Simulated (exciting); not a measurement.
# Core excitons at the F K edge of TlF, part 2 of 2

How far do the exchange and direct terms reshape the F K edge of TlF?

exciting sodium; X-ray absorption, core-level Bethe-Salpeter equation, exchange and statically screened direct term, Tamm-Dancoff, all-electron LAPW+lo LDA.

So far. Step 5 (Independent particles): Maxima (height): 2.2 eV (0.55), 3.2 eV (0.55), 4.7 eV (0.58), 13.4 eV (0.39) and 15.9 eV (0.60). The spectrum differs from the singlet run by 61 % r.m.s. Moving the earlier curve by +1.7 eV leaves 30 %. The highest maximum lies at 15.9 eV (0.60), against 0.3 eV (1.00). Step 6 (Exchange alone): Maxima (height): 2.2 eV (0.54), 3.2 eV (0.54), 4.7 eV (0.58), 13.4 eV (0.39) and 16.0 eV (0.60). The spectrum differs from the independent-particle run by 1 % r.m.s.

The database entry behind the starting cell is an old determination (1935), so it need not match the best structure at ambient conditions.

**8. A changed run**

In this try the input is made faulty on purpose, to show what that does.

Contents of input.xml:

```
<input>
  <title>TlF</title>
  <structure speciespath="." autormt="false" epslat="1.0e-5">
    <crystal>
      <basevect>0.0000000000 5.1920225265 5.7447674178</basevect>
      <basevect>4.8943906619 0.0000000000 5.7447674178</basevect>
      <basevect>4.8943906619 5.1920225265 0.0000000000</basevect>
    </crystal>
    <species speciesfile="Tl.xml" rmt="2.300">
      <atom coord="0.0000000000 0.0000000000 0.0000000000"/>
    </species>
    <species speciesfile="F.xml" rmt="2.300">
      <atom coord="0.5000000000 0.5000000000 0.5000000000"/>
    </species>
  </structure>
  <groundstate do="skip" xctype="LDA_PW" ngridk="4 4 4" rgkmax="7" gmaxvr="14" nempty="8" swidth="0.001" maxscl="100" epsengy="1e-5"/>
  <xs xstype="BSE" ngridk="4 4 4" ngridq="4 4 4" vkloff="0.097 0.273 0.493" rgkmax="7" nempty="5" gqmax="3" lmaxapwwf="5" lmaxemat="2" broad="0.01654" tevout="true">
    <energywindow intv="23.460 25.077" points="439"/>
    <screening screentype="full" nempty="39"/>
    <BSE xas="true" xasspecies="2" xasatom="1" xasedge="K" bsetype="singlet" nstlxas="1 1"/>
    <qpointset>
      <qpoint>0 0 0</qpoint>
    </qpointset>
    <plan>
      <doonly task="writepmatxs"/>
      <doonly task="scrcoulint"/>
      <doonly task="exccoulint"/>
    </plan>
  </xs>
</input>
```

Contents of input.xml for the last start (plan only):

```
  <plan>
    <doonly task="bse"/>
  </plan>
```

Launch:

```console
$ OMP_NUM_THREADS=1 mpirun -n 2 exciting
$ OMP_NUM_THREADS=2 exciting
```

Numbers of over 12 decimals in the logs are rounded to 6 here.

What it wrote:

```text
| EXCITING SODIUM started for task writepmatxs ( 320)                          =
Info(writepmatxs): Momentum matrix elements finished
| EXCITING SODIUM started for task scrcoulint ( 440)                           =
Info(scrcoulintlauncher): Setting up screened Coulomb interaction matrix W.
Info(scrcoulintlauncher): Using momentum transfer vectors from list :   1 to  1
Info(scrcoulintlauncher): Calculating screened Coulomb interaction matrix W
Info(scrcoulintlauncher): Momentum transfer list index: iqmt=  1
[...]
Info(setup_bse_block): Setting up RR part of hamiltonian
Info(setup_bse_block): Singlet spin state
Info(bse): Diagonalizing RR Hamiltonian (TDA)
Info(bse): Invoking Lapack routine ZHEEVR
       128 eigen solutions found in the interval:
         i1=       1 i2=     128
Info(bse): Writing excition energies and oscillator strengths to text file.
Info(makespectrum_dist): Making spectrum using formula for coupling with time reversed AR basis.
Info(makespectrum_dist): Using formalism for vanishing momentum transfer.
Info(writederived): Writing quantities derived from the macroscopic dielectric function.
Info(bselauncher): Spectrum finished for iqmt=  1
Info(bselauncher): All done for BSE type singlet
```

Run time: 90 s. Hardware: 2 MPI ranks of Arm Neoverse V1, shared host.

The input has a fault: far too few conduction bands in the BSE. The spectrum differs from the singlet run by 81 % r.m.s. The highest maximum lies at 0.4 eV (0.44), against 0.3 eV (1.00). Transitions to the missing bands are absent and can't mix into the lines that are left.

```
E (eV)  first run  this run
  -4.0       0.02      0.01
  -3.0       0.04      0.01
  -2.0       0.06      0.02
  -1.0       0.17      0.06
   0.0       0.86      0.32
   1.0       0.91      0.37
   2.0       0.57      0.17
   3.0       0.43      0.05
   4.0       0.41      0.02
   5.0       0.22      0.01
   6.0       0.12      0.01
   7.0       0.07      0.00
   8.0       0.09      0.00
   9.0       0.19      0.00
  10.0       0.24      0.00
  11.0       0.39      0.00
  12.0       0.41      0.00
  13.0       0.39      0.00
  14.0       0.47      0.00
  15.0       0.47      0.00
  16.0       0.30      0.00
  17.0       0.22      0.00
  18.0       0.17      0.00
  19.0       0.20      0.00
  20.0       0.28      0.00
```

**9. Coarser mesh**

Changed against the first singlet run: k mesh from 4×4×4 to 2×2×2.

input.xml, as its differences from that of step 8:

```diff
@@ -16,6 +16,6 @@
   <groundstate do="skip" xctype="LDA_PW" ngridk="4 4 4" rgkmax="7" gmaxvr="14" nempty="8" swidth="0.001" maxscl="100" epsengy="1e-5"/>
-  <xs xstype="BSE" ngridk="4 4 4" ngridq="4 4 4" vkloff="0.097 0.273 0.493" rgkmax="7" nempty="5" gqmax="3" lmaxapwwf="5" lmaxemat="2" broad="0.01654" tevout="true">
+  <xs xstype="BSE" ngridk="2 2 2" ngridq="2 2 2" vkloff="0.097 0.273 0.493" rgkmax="7" nempty="21" gqmax="3" lmaxapwwf="5" lmaxemat="2" broad="0.01654" tevout="true">
     <energywindow intv="23.460 25.077" points="439"/>
     <screening screentype="full" nempty="39"/>
-    <BSE xas="true" xasspecies="2" xasatom="1" xasedge="K" bsetype="singlet" nstlxas="1 1"/>
+    <BSE xas="true" xasspecies="2" xasatom="1" xasedge="K" bsetype="singlet" nstlxas="1 17"/>
     <qpointset>
@@ -24,3 +24,7 @@
     <plan>
+      <doonly task="xsgeneigvec"/>
       <doonly task="writepmatxs"/>
+      <doonly task="scrgeneigvec"/>
+      <doonly task="scrwritepmat"/>
+      <doonly task="screen"/>
       <doonly task="scrcoulint"/>
```

Contents of input.xml for the last start (plan only):

```
  <plan>
    <doonly task="bse"/>
  </plan>
```

What it wrote:

```text
| EXCITING SODIUM started for task xsgeneigvec ( 301)                          =
One-shot GS runs for BSE calculations
One-shot GS runs for k+qmt/2 grids
Info(xsgeneigvec): Generating eigenvectors for Q-point      1
Info(xsgeneigvec): Generation of eigenvectors finished
| EXCITING SODIUM started for task writepmatxs ( 320)                          =
Info(writepmatxs): Momentum matrix elements finished
| EXCITING SODIUM started for task scrgeneigvec ( 401)                         =
One-shot GS runs for BSE calculations
One-shot GS runs for k+qmt/2 grids
[...]
Info(setup_bse_block): Setting up RR part of hamiltonian
Info(setup_bse_block): Singlet spin state
Info(bse): Diagonalizing RR Hamiltonian (TDA)
Info(bse): Invoking Lapack routine ZHEEVR
       272 eigen solutions found in the interval:
         i1=       1 i2=     272
Info(bse): Writing excition energies and oscillator strengths to text file.
Info(makespectrum_dist): Making spectrum using formula for coupling with time reversed AR basis.
Info(makespectrum_dist): Using formalism for vanishing momentum transfer.
Info(writederived): Writing quantities derived from the macroscopic dielectric function.
Info(bselauncher): Spectrum finished for iqmt=  1
Info(bselauncher): All done for BSE type singlet
```

Wall time 66 s (2 MPI ranks).

These settings are cheaper. The spectrum differs from the singlet run by 31 % r.m.s. The highest maximum lies at -0.1 eV (0.90), against 0.3 eV (1.00). The first bright state moves from -0.28 to -0.45 eV. The lowest bare transition of this run lies at 1.24 eV, against 0.41. A coarse mesh samples few band energies, and it inflates the long-range part of the attraction.

```
E (eV)  first run  this run
  -4.0       0.02      0.03
  -3.0       0.04      0.04
  -2.0       0.06      0.09
  -1.0       0.17      0.32
   0.0       0.86      0.89
   1.0       0.91      0.58
   2.0       0.57      0.63
   3.0       0.43      0.59
   4.0       0.41      0.30
   5.0       0.22      0.12
   6.0       0.12      0.07
   7.0       0.07      0.06
   8.0       0.09      0.12
   9.0       0.19      0.26
  10.0       0.24      0.27
  11.0       0.39      0.25
  12.0       0.41      0.34
  13.0       0.39      0.54
  14.0       0.47      0.62
  15.0       0.47      0.38
  16.0       0.30      0.23
  17.0       0.22      0.20
  18.0       0.17      0.15
  19.0       0.20      0.27
  20.0       0.28      0.28
```

**10. The levels of theory side by side**

```
  level  curve passes 0.15 (eV)  highest maximum (eV)  its height
     IP                     0.5                  15.9        0.60
    RPA                     0.5                  16.0        0.60
singlet                    -1.1                   0.3        1.00
```

```
E (eV)    IP   RPA  singlet
  -4.0  0.01  0.01     0.02
  -3.0  0.01  0.01     0.04
  -2.0  0.02  0.02     0.06
  -1.0  0.04  0.03     0.17
   0.0  0.08  0.08     0.86
   1.0  0.29  0.28     0.91
   2.0  0.53  0.52     0.57
   3.0  0.53  0.52     0.43
   4.0  0.45  0.44     0.41
   5.0  0.56  0.56     0.22
   6.0  0.32  0.32     0.12
   7.0  0.16  0.16     0.07
   8.0  0.09  0.09     0.09
   9.0  0.09  0.09     0.19
  10.0  0.14  0.14     0.24
  11.0  0.16  0.16     0.39
  12.0  0.28  0.28     0.41
  13.0  0.35  0.34     0.39
  14.0  0.35  0.35     0.47
  15.0  0.45  0.44     0.47
  16.0  0.60  0.60     0.30
  17.0  0.44  0.45     0.22
  18.0  0.31  0.31     0.17
  19.0  0.22  0.23     0.20
  20.0  0.26  0.26     0.28
```

**11. Outcome**

| Property | Result |
| --- | --- |
| absorber and edge | F K, atom 2 |
| surroundings | 2 Tl at 2.59 Å, 2 Tl at 2.75 Å and 2 Tl at 3.04 Å (distorted octahedral, site symmetry mmm) |
| first bright state | -0.28 eV from the Kohn–Sham onset, on this mesh |
| highest maximum | 0.3 eV |
| cost of the BSE run | 9.7 min on 2 MPI ranks of Arm Neoverse V1, shared host; the last task ran on as many threads |

In words: Is a core exciton bound? Undecided on this mesh: the first bright state (over 5 % of the brightest) lies at -0.28 eV from the Kohn–Sham onset and at -0.69 eV from the lowest bare transition of its own mesh. Changing the half width (eV) from 0.45 to 0.11 alters the spectrum by 33 % r.m.s. Exchange alone changes the independent-particle spectrum by 1.4 % r.m.s. A mesh of 64 points doesn't converge binding energies, and fine structure above the first lines is partly noise of the mesh. Exchange and the short-range direct term aren't converged in the kernel cutoff. The zero comes from the unshifted 4×4×4 ground-state mesh; it is exact only where the band minimum lies on that mesh. The Kohn–Sham onset, 650 eV, is no photon energy: the scale needs a rigid shift. No quasiparticle correction widens the gap or stretches the bands. Vibrations and energy-dependent lifetimes are left out. The structure is a published determination, not relaxed.

[Banner, clock and machine lines of the logs are left out without a mark of their own.]

[Logs are printed without paths, hosts, clocks, repeated set-up lines and the standing remarks that a program may print on its own settings, such as how far it seeks lower states.]

[Hosts, paths, dates, database ids (printed as entryN), source tags and the programs' standing remarks are cut or masked in the printed files.]
